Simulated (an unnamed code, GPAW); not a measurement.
# Polarisability and absorbance of two-dimensional InS (model structure)

A sheet has no bulk dielectric constant, so the results for InS (model structure) are given per area. The cell was made here by substitution or stacking, whether or not such a phase is known. The cell is first relaxed with the unnamed code.

Program: GPAW 26.7.0. Level of theory: DFT, LDA, plane-wave PAW (GPAW data sets), scalar-relativistic, RPA, optical limit. Results are calculated unless marked as measured.

### Step 1. Set-up

The cell holds 4 atoms: 2 In and 2 S. Cell: a = 3.889 Å, b = 3.889 Å, c = 33.659 Å, α = 90.0°, β = 90.0°, γ = 60.0°. All Ga replaced by In in a single layer of GaS. Vacuum lies along c. The height across the vacuum is the one that the program set for its solve, not the one typed.

### Step 2. Relaxation

Spectra hang on bond lengths, so the cell is first brought to its minimum.

This step: DFT, LDA, plane-wave PAW, default files, scalar-relativistic, relaxation (unnamed code).

input.yaml

```yaml
crystal:
  lattice:
    - [3.8894005705, -2.9e-09, 0.0]
    - [1.9447002878, 3.3683196981, 0.0]
    - [0.0, 0.0, 20.56739631]
  atoms:
    - { symbol: In, position: [0.6666666667, 0.6666666667, 0.56392366] }
    - { symbol: In, position: [0.6666666667, 0.6666666667, 0.43607634] }
    - { symbol: S, position: [0.0, 0.0, 0.6198394] }
    - { symbol: S, position: [0.3333333333, 0.3333333333, 0.3801606] }
  periodic: [true, true, false]
kpoints:
  mp_grid: { grid: [7, 7, 1] }
scf:
  occupations: { method: fermi_dirac, width: 0.05 }
hamiltonian:
  xc: lda
output:
  forces: true
  stress: true
relax:
  f_tol: 0.02
  max_steps: 50
  cell: {}
```

The run is started by

```sh
dft run input.yaml --threads 1 --pin off --max-ram 4096MiB --backend cpu --events-out ev --progress --plain --runs-dir out
```

Numbers of over 12 decimals in the logs are rounded to 6 here.

What it wrote:

```text
Warning: crystal.periodic: the lattice vector that does not repeat stood 0.000° off the slab's normal, 20.567 Å along it as the deck builds it. The run solves the slab on a vector along the normal, 33.659 Å long, with every atom where it was (on the deck's vector they left 15.64 Å outside them, and the widest stretch free of ions among them is 2.63 Å). A fractional position that the run reports is one of the run's ce [...]
crystal.periodic: the lattice vector that does not repeat stood 0.000° off the slab's normal, 20.567 Å along it as the deck builds it. The run solves the slab on a vector along the normal, 33.659 Å long, with every atom where it was (on the deck's vector they left 15.64 Å outside them, and the widest stretch free of ions among them is 2.63 Å). A fractional position that the run reports is one of the run's cell, which [...]
Engine: dft, aarch64-unknown-linux-gnu
Pseudopotentials: kind: paw
Pseudopotential: In, paw, valence charge 13, recommended cutoff 420 eV (normal), In.paw
Pseudopotential: S, paw, valence charge 6, recommended cutoff 420 eV (normal), S.paw
Functional definition: SPW92
  exchange = slater_x
  correlation = pw_c
Crystal: 4 atoms, lattice volume = 440.960 Å³
Basis set: ecut = 420 eV, 8729 PW (Γ)
Bands: 23, of which v1, the nominal top of the filled ones, is band 19 counted from 1 (18 counted from 0)
Symmetry: 12 space group operations
Space group: P-3m1 (ITA 164), of the structure as read, at distance tolerance 7.6e-5 Å
k-points: 8 of 49
Non-local potential: In, projectors of the file, l = 0: 2, l = 1: 2, l = 2: 2, l = 3: 2
Non-local potential: S, projectors of the file, l = 0: 2, l = 1: 2, l = 2: 2
PAW form: soft (Blöchl's): semilocal exchange-correlation on the pseudo side does not see the compensation charge
PAW frozen core: In, regenerated for the run's functional, and the local potential with it (the file was generated under x = pbe(κ = 0.804, μ = 0.219515), c = pbe(β = 0.066725))
PAW frozen core: S, regenerated for the run's functional, and the local potential with it (the file was generated under x = pbe(κ = 0.804, μ = 0.219515), c = pbe(β = 0.066725))
PAW one-centre angular grid: In, 590 points (default); XC on 64 Gauss nodes
PAW one-centre angular grid: S, 110 points (default); XC on 64 Gauss nodes
Initial density: superposition of atomic densities (neutral atoms: chi_scale 0, normalization atom), corrected by the library's trained network
Initial wavefunctions: pseudopotential atomic-orbital guess
Functional: x = slater, c = lda
SCF iter   1: F=—  HF=-12655.279899 eV  |F-HF|=—  |Δ(HF+E_count)|=         —  Δρ=4.23e-3  dr2=1.03e-1  ethr=1.77e-3  ⟨swp⟩=12.6  Hψ=1348  notcnv=0
preconditioner: auto → Resta (q_TF=auto, 1.813 Å⁻¹)  ε∞=1.7  [insulator: Δε(μ)=1.495 eV  Ē_g=13.240 eV  σ=0.050 eV  W_gap=1.00  n_scr=18 (ndim 8)  ℏωp=10.9 eV  f_vac=0.744  D(μ)=0.00/eV (n_scr^D=0)  ε∞_Penn≈1.7  vacuum switching on, ρ_ref=1.3e-2 e/Å³]
SCF iter   2: F=—  HF=-12655.258187 eV  |F-HF|=—  |Δ(HF+E_count)|=   2.17e-2  Δρ=1.58e-3  dr2=2.47e-2  ethr=2.70e-4  ⟨swp⟩=4.6  Hψ=504  notcnv=0
SCF iter   3: F=—  HF=-12655.253667 eV  |F-HF|=—  |Δ(HF+E_count)|=   4.52e-3  Δρ=8.36e-4  dr2=3.93e-3  ethr=6.50e-5  ⟨swp⟩=3.6  Hψ=421  notcnv=0
SCF iter   4: F=—  HF=-12655.253129 eV  |F-HF|=—  |Δ(HF+E_count)|=   5.37e-4  Δρ=3.96e-4  dr2=6.71e-4  ethr=1.03e-5  ⟨swp⟩=2.6  Hψ=321  notcnv=0
SCF iter   5: F=—  HF=-12655.253132 eV  |F-HF|=—  |Δ(HF+E_count)|=   3.43e-6  Δρ=7.34e-5  dr2=1.85e-5  ethr=1.77e-6  ⟨swp⟩=2.5  Hψ=304  notcnv=0
SCF iter   6: F=—  HF=-12655.253134 eV  |F-HF|=—  |Δ(HF+E_count)|=   1.62e-6  Δρ=1.06e-5  dr2=6.77e-7  ethr=4.86e-8  ⟨swp⟩=3.0  Hψ=420  notcnv=0
SCF iter   7: F=—  HF=-12655.253134 eV  |F-HF|=—  |Δ(HF+E_count)|=   1.12e-7  Δρ=3.66e-6  dr2=1.52e-7  ethr=2.63e-10  ⟨swp⟩=7.0  Hψ=947  notcnv=0
SCF iter   8: F=-12655.253134 eV  HF=-12655.253134 eV  |F-HF|=9.98e-9  |Δ(HF+E_count)|=   2.98e-8  Δρ=1.49e-6  dr2=1.14e-8  ethr=2.63e-10  ⟨swp⟩=5.8  Hψ=745  notcnv=0
SCF 1 converged in 8 iterations: F = -12655.253134 eV  dr2 = 1.14e-8
  greatest PAW one-centre occupation: 0.983 electrons in one spin orbital (limit 2), on the In atom at site 1 (counted from 0), in its partial waves of l = 2
relax step   1: F+E_penalty+E_count = -12655.25313418 eV  Δ(F+E_penalty+E_count) = +0.000e0 eV  max|allowed force component| = 8.586e-1 eV/Å  Δτ_max = 0.0000 Å  P = -1.901 N/m  Ω = 440.960 Å³  fix = [c, alpha, beta]  reactions: c -0.000 N/m  (8 SCF iters, dr2 threshold 1.00e-7 eV, accepted)
Crystal: 4 atoms, lattice volume = 428.045 Å³
Basis set: ecut = 420 eV, 8321 PW (Γ)
Initial density: handed on by an earlier stage of this run
Initial wavefunctions: those handed on with the density
iter 1 solved again at ethr=1.31e-4 eV; its pass at ethr=3.10e-3 eV (dr2=4.98e-2 eV) is discarded
SCF iter   1: F=—  HF=-12655.297711 eV  |F-HF|=—  |Δ(HF+E_count)|=         —  Δρ=4.05e-3  dr2=4.84e-2  ethr=1.31e-4  ⟨swp⟩=2.9  Hψ=1717  notcnv=0
preconditioner: auto → Resta (q_TF=auto, 1.822 Å⁻¹)  ε∞=1.7  [insulator: Δε(μ)=1.677 eV  Ē_g=13.344 eV  σ=0.050 eV  W_gap=1.00  n_scr=18 (ndim 8)  ℏωp=11.1 eV  f_vac=0.734  D(μ)=0.00/eV (n_scr^D=0)  ε∞_Penn≈1.7  vacuum switching on, ρ_ref=1.3e-2 e/Å³]
SCF iter   2: F=—  HF=-12655.288852 eV  |F-HF|=—  |Δ(HF+E_count)|=   8.86e-3  Δρ=1.69e-3  dr2=1.52e-2  ethr=1.27e-4  ⟨swp⟩=3.6  Hψ=388  notcnv=0
SCF iter   3: F=—  HF=-12655.286737 eV  |F-HF|=—  |Δ(HF+E_count)|=   2.12e-3  Δρ=1.06e-3  dr2=5.23e-3  ethr=3.99e-5  ⟨swp⟩=3.6  Hψ=399  notcnv=0
SCF iter   4: F=—  HF=-12655.285852 eV  |F-HF|=—  |Δ(HF+E_count)|=   8.85e-4  Δρ=1.40e-4  dr2=7.12e-5  ethr=1.38e-5  ⟨swp⟩=3.1  Hψ=365  notcnv=0
SCF iter   5: F=—  HF=-12655.285835 eV  |F-HF|=—  |Δ(HF+E_count)|=   1.68e-5  Δρ=3.80e-5  dr2=6.10e-6  ethr=1.87e-7  ⟨swp⟩=3.2  Hψ=441  notcnv=0
SCF iter   6: F=-12655.285835 eV  HF=-12655.285835 eV  |F-HF|=1.37e-7  |Δ(HF+E_count)|=   4.30e-7  Δρ=8.61e-6  dr2=2.94e-7  ethr=1.05e-9  ⟨swp⟩=5.5  Hψ=1166  notcnv=0
SCF 2 converged in 6 iterations: F = -12655.285835 eV  dr2 = 2.94e-7
relax step   2: F+E_penalty+E_count = -12655.28583500 eV  Δ(F+E_penalty+E_count) = -3.270e-2 eV  max|allowed force component| = 5.063e-1 eV/Å  Δτ_max = 0.1378 Å  P = -0.528 N/m  Ω = 428.045 Å³  energy of the carried Pulay correction = +4.592e-4 eV  fix = [c, alpha, beta]  reactions: c -0.000 N/m  (6 SCF iters, dr2 threshold 4.00e-7 eV, accepted)
Crystal: 4 atoms, lattice volume = 425.559 Å³
iter 1 solved again at ethr=1.36e-5 eV; its pass at ethr=3.10e-3 eV (dr2=5.18e-3 eV) is discarded
SCF iter   1: F=—  HF=-12655.322923 eV  |F-HF|=—  |Δ(HF+E_count)|=         —  Δρ=1.47e-3  dr2=5.89e-3  ethr=1.36e-5  ⟨swp⟩=3.1  Hψ=1564  notcnv=0
preconditioner: auto → Resta (q_TF=auto, 1.824 Å⁻¹)  ε∞=1.7  [insulator: Δε(μ)=1.768 eV  Ē_g=13.368 eV  σ=0.050 eV  W_gap=1.00  n_scr=18 (ndim 8)  ℏωp=11.1 eV  f_vac=0.738  D(μ)=0.00/eV (n_scr^D=0)  ε∞_Penn≈1.7  vacuum switching on, ρ_ref=1.3e-2 e/Å³]
SCF iter   2: F=—  HF=-12655.321739 eV  |F-HF|=—  |Δ(HF+E_count)|=   1.18e-3  Δρ=6.52e-4  dr2=1.62e-3  ethr=1.36e-5  ⟨swp⟩=2.6  Hψ=375  notcnv=0
SCF iter   3: F=—  HF=-12655.321517 eV  |F-HF|=—  |Δ(HF+E_count)|=   2.23e-4  Δρ=3.80e-4  dr2=6.27e-4  ethr=4.27e-6  ⟨swp⟩=3.1  Hψ=346  notcnv=0
SCF iter   4: F=—  HF=-12655.321412 eV  |F-HF|=—  |Δ(HF+E_count)|=   1.05e-4  Δρ=4.66e-5  dr2=8.25e-6  ethr=1.65e-6  ⟨swp⟩=2.5  Hψ=278  notcnv=0
SCF iter   5: F=—  HF=-12655.321410 eV  |F-HF|=—  |Δ(HF+E_count)|=   1.69e-6  Δρ=1.80e-5  dr2=9.26e-7  ethr=2.17e-8  ⟨swp⟩=3.1  Hψ=432  notcnv=0
SCF iter   6: F=-12655.321410 eV  HF=-12655.321410 eV  |F-HF|=7.12e-8  |Δ(HF+E_count)|=   1.09e-7  Δρ=5.31e-6  dr2=8.95e-8  ethr=1.05e-9  ⟨swp⟩=6.5  Hψ=944  notcnv=0
SCF 3 converged in 6 iterations: F = -12655.321410 eV  dr2 = 8.95e-8
relax step   3: F+E_penalty+E_count = -12655.32140977 eV  Δ(F+E_penalty+E_count) = -3.557e-2 eV  max|allowed force component| = 1.736e-1 eV/Å  Δτ_max = 0.0481 Å  P = -0.134 N/m  Ω = 425.559 Å³  energy of the carried Pulay correction = +5.492e-4 eV  fix = [c, alpha, beta]  reactions: c -0.000 N/m  (6 SCF iters, dr2 threshold 4.00e-7 eV, accepted)
[...]
relax step   4: F+E_penalty+E_count = -12655.32347956 eV  Δ(F+E_penalty+E_count) = -2.070e-3 eV  max|allowed force component| = 5.806e-2 eV/Å  Δτ_max = 0.0105 Å  P = -0.104 N/m  Ω = 422.615 Å³  energy of the carried Pulay correction = +6.564e-4 eV  fix = [c, alpha, beta]  reactions: c -0.000 N/m  (5 SCF iters, dr2 threshold 4.00e-7 eV, accepted)
[...]
relax step   5: F+E_penalty+E_count = -12655.32415327 eV  Δ(F+E_penalty+E_count) = -6.737e-4 eV  max|allowed force component| = 9.590e-3 eV/Å  Δτ_max = 0.0162 Å  P = +0.024 N/m  Ω = 423.201 Å³  energy of the carried Pulay correction = +6.350e-4 eV  fix = [c, alpha, beta]  reactions: c +0.000 N/m  (5 SCF iters, dr2 threshold 2.11e-7 eV, accepted)
Initial wavefunctions: pseudopotential atomic-orbital guess (no wavefunctions were taken with the density)
iter 1 solved again at ethr=2.68e-7 eV; its pass at ethr=3.10e-3 eV (dr2=1.02e-4 eV) is discarded
SCF iter   1: F=—  HF=-12655.323537 eV  |F-HF|=—  |Δ(HF+E_count)|=         —  Δρ=2.31e-5  dr2=4.17e-7  ethr=2.68e-7  ⟨swp⟩=5.2  Hψ=2153  notcnv=0
preconditioner: auto → Resta (q_TF=auto, 1.826 Å⁻¹)  ε∞=1.7  [insulator: Δε(μ)=1.850 eV  Ē_g=13.394 eV  σ=0.050 eV  W_gap=1.00  n_scr=18 (ndim 8)  ℏωp=11.1 eV  f_vac=0.738  D(μ)=0.00/eV (n_scr^D=0)  ε∞_Penn≈1.7  vacuum switching on, ρ_ref=1.3e-2 e/Å³]
SCF iter   2: F=—  HF=-12655.323528 eV  |F-HF|=—  |Δ(HF+E_count)|=   9.45e-6  Δρ=1.13e-5  dr2=9.64e-8  ethr=1.10e-9  ⟨swp⟩=4.0  Hψ=495  notcnv=0
SCF iter   3: F=—  HF=-12655.323528 eV  |F-HF|=—  |Δ(HF+E_count)|=   1.99e-8  Δρ=1.21e-6  dr2=2.41e-9  ethr=2.54e-10  ⟨swp⟩=2.5  Hψ=348  notcnv=0
SCF iter   4: F=—  HF=-12655.323528 eV  |F-HF|=—  |Δ(HF+E_count)|=  3.24e-10  Δρ=2.52e-7  dr2=9.72e-10  ethr=6.33e-12  ⟨swp⟩=3.6  Hψ=455  notcnv=0
SCF iter   5: F=—  HF=-12655.323528 eV  |F-HF|=—  |Δ(HF+E_count)|=  2.46e-10  Δρ=9.47e-8  dr2=1.58e-10  ethr=2.56e-12  ⟨swp⟩=3.0  Hψ=344  notcnv=0
SCF iter   6: F=-12655.323528 eV  HF=-12655.323528 eV  |F-HF|=6.18e-11  |Δ(HF+E_count)|=  3.09e-11  Δρ=3.61e-8  dr2=6.12e-12  ethr=1.00e-12  ⟨swp⟩=8.1  Hψ=1359  notcnv=0
SCF 6 converged in 6 iterations: F = -12655.323528 eV  dr2 = 6.12e-12
relax step   6: F+E_penalty+E_count = -12655.32352763 eV  Δ(F+E_penalty+E_count) = +6.256e-4 eV  max|allowed force component| = 9.862e-3 eV/Å  Δτ_max = 0.0000 Å  P = +0.024 N/m  Ω = 423.201 Å³  fix = [c, alpha, beta]  reactions: c +0.000 N/m  stress off target by 2.36e-2 N/m on what of the cell is left free  SCF on the basis re-selected at this cell (its energy is not comparable with the rows above)  (6 SCF iters)
basis re-selected at this cell: Δ(F+E_penalty+E_count) = +6.256e-4 eV, ΔP = -0.000 N/m vs the last step (what re-selecting the basis moved, of the pressure what is left beyond the Pulay correction that the steps carried, after the strain that the cell walked since its last selection, with what the two solves' SCF thresholds leave and, on support functions, any second-order correction that the steps lacked; it is no m [...]
SCF converged after 6 iterations
Free energy (F): -12655.323528 eV
Harris-Foulkes:  -12655.323528 eV  (|F-HF|=6.18e-11)
Internal energy: -12655.323528 eV  (E = F + TS)
E sigma→0 (E₀):  -12655.323528 eV
Fermi energy:    -5.588132 eV
--- Per-component energies (eV) ---
  E_band       = -604.269489
  E_kinetic    = 702.190879
  E_local      = -67515.113581  (includes V_loc(G=0)·N_el)
  E_nonlocal   = 800.432747
  E_hartree    = 33202.352402
  E_xc         = -618.628704
  E_vxc        = -376.510469  (∫ρ·V_xc dr)
  E_paw        = -9169.960729  (= ΣΔE_a)
  E_vpaw       = -619.974251  (= ΣTr[D̂ρ^β])
  E_aug_tail   = 0.000055  (compensation charges beyond the density's cutoff)
  E_ewald      = 29942.527937
  E_core_change = 0.875468  (= ΣΔE_core)
  E_smearing   = -0.000000  (= −TS)
  E_closure    = -0.000000  (closes the sum)
  Σ components = -12655.323528   (vs F -12655.323528, Δ=0.00e0)
--- Forces (eV/Å), atoms counted from 1 ---
  atom   1  In    -0.00000000     0.00000000     0.00606040
  atom   2  In    -0.00000000    -0.00000000    -0.00606040
  atom   3  S     -0.00000000    -0.00000000     0.00986233
  atom   4  S      0.00000000     0.00000000    -0.00986233
  max |Σ_I F_I| component: 2.78e-17 eV/Å
--- 2D stress c σ (N/m, compression-positive) ---
        0.023596      -0.000000      -0.000000
       -0.000000       0.023596      -0.000000
       -0.000000      -0.000000       0.000000
  P = ½ c Tr σ = 0.0236 N/m
--- Relaxed structure (5 steps of the walk, 5 accepted, 1 SCFs on fresh bases) ---
  F+E_penalty+E_count = -12655.32352763 eV   max|allowed force component| = 9.862e-3 eV/Å   (the final SCF, on the basis selected at the relaxed cell)
  cell:  # Å, volume = 423.2006 Å³
    - [3.810275, -2.862793316983916e-9, 0]
    - [1.905137, 3.299795, 0]
    - [0, 0, 33.659138]
  atoms:
    - { symbol: In, position: [0.666667, 0.666667, 0.346219] }
    - { symbol: In, position: [0.666667, 0.666667, 0.264830] }
    - { symbol: S, position: [-1.7583297944354906e-17, -2.174050564542679e-17, 0.381251] }
    - { symbol: S, position: [0.333333, 0.333333, 0.229799] }
```

The job ended after 26 s (1 thread of Arm Neoverse V2, shared host; peak memory 0.49 GiB).

With the open boundary the program solves in a cell lengthened to 33.7 Å along the normal; volumes below are of that cell.

Relaxation path:

```csv
step,energy less that of the first step (eV),largest force component (eV/Å),volume (Å³)
1,0.0000,0.8586,440.96
2,-0.0327,0.5063,428.05
3,-0.0683,0.1736,425.56
4,-0.0703,0.0581,422.61
5,-0.0710,0.0096,423.20
6*,-0.0704,0.0099,423.20
```

Relaxation steps marked * repeat the geometry before them on a plane-wave basis chosen anew for their cell, so energy and pressure can jump there.

The run keeps the 12 symmetry operations that it works with, so distortions that break them were not tested.

```
cell as run  before  after  change
      a (Å)   3.889  3.810  -2.0 %
      b (Å)   3.889  3.810  -2.0 %
```

The atoms that moved most (Å, along periodic axes as changes of fractional coordinates times the final cell, across vacuum about the mean position):

```
atom     dx     dy      dz  length
  S4  0.000  0.000  -0.084   0.084
  S3  0.000  0.000   0.084   0.084
 In1  0.000  0.000   0.055   0.055
 In2  0.000  0.000  -0.055   0.055
```

The relaxed structure:

```
In S
1.0
     3.81027    0.00000    0.00000
     1.90514    3.29979    0.00000
     0.00000    0.00000   33.65914
In S
2 2
Direct
  0.66667 0.66667 0.34622
  0.66667 0.66667 0.26483
  0.00000 0.00000 0.38125
  0.33333 0.33333 0.22980
```

The relaxation ends with a largest force component of 0.0099 eV/Å.

(Continued in part 2 of 2.)

[Machine, clock and banner lines and Python warnings are left out of the logs.]

[Logs are printed without paths, hosts, clocks, repeated set-up lines and the standing remarks that a program may print on its own settings, such as how far it seeks lower states.]

[Hosts, paths, dates, database ids (printed as entryN), source tags and the programs' standing remarks are cut or masked in the printed files.]
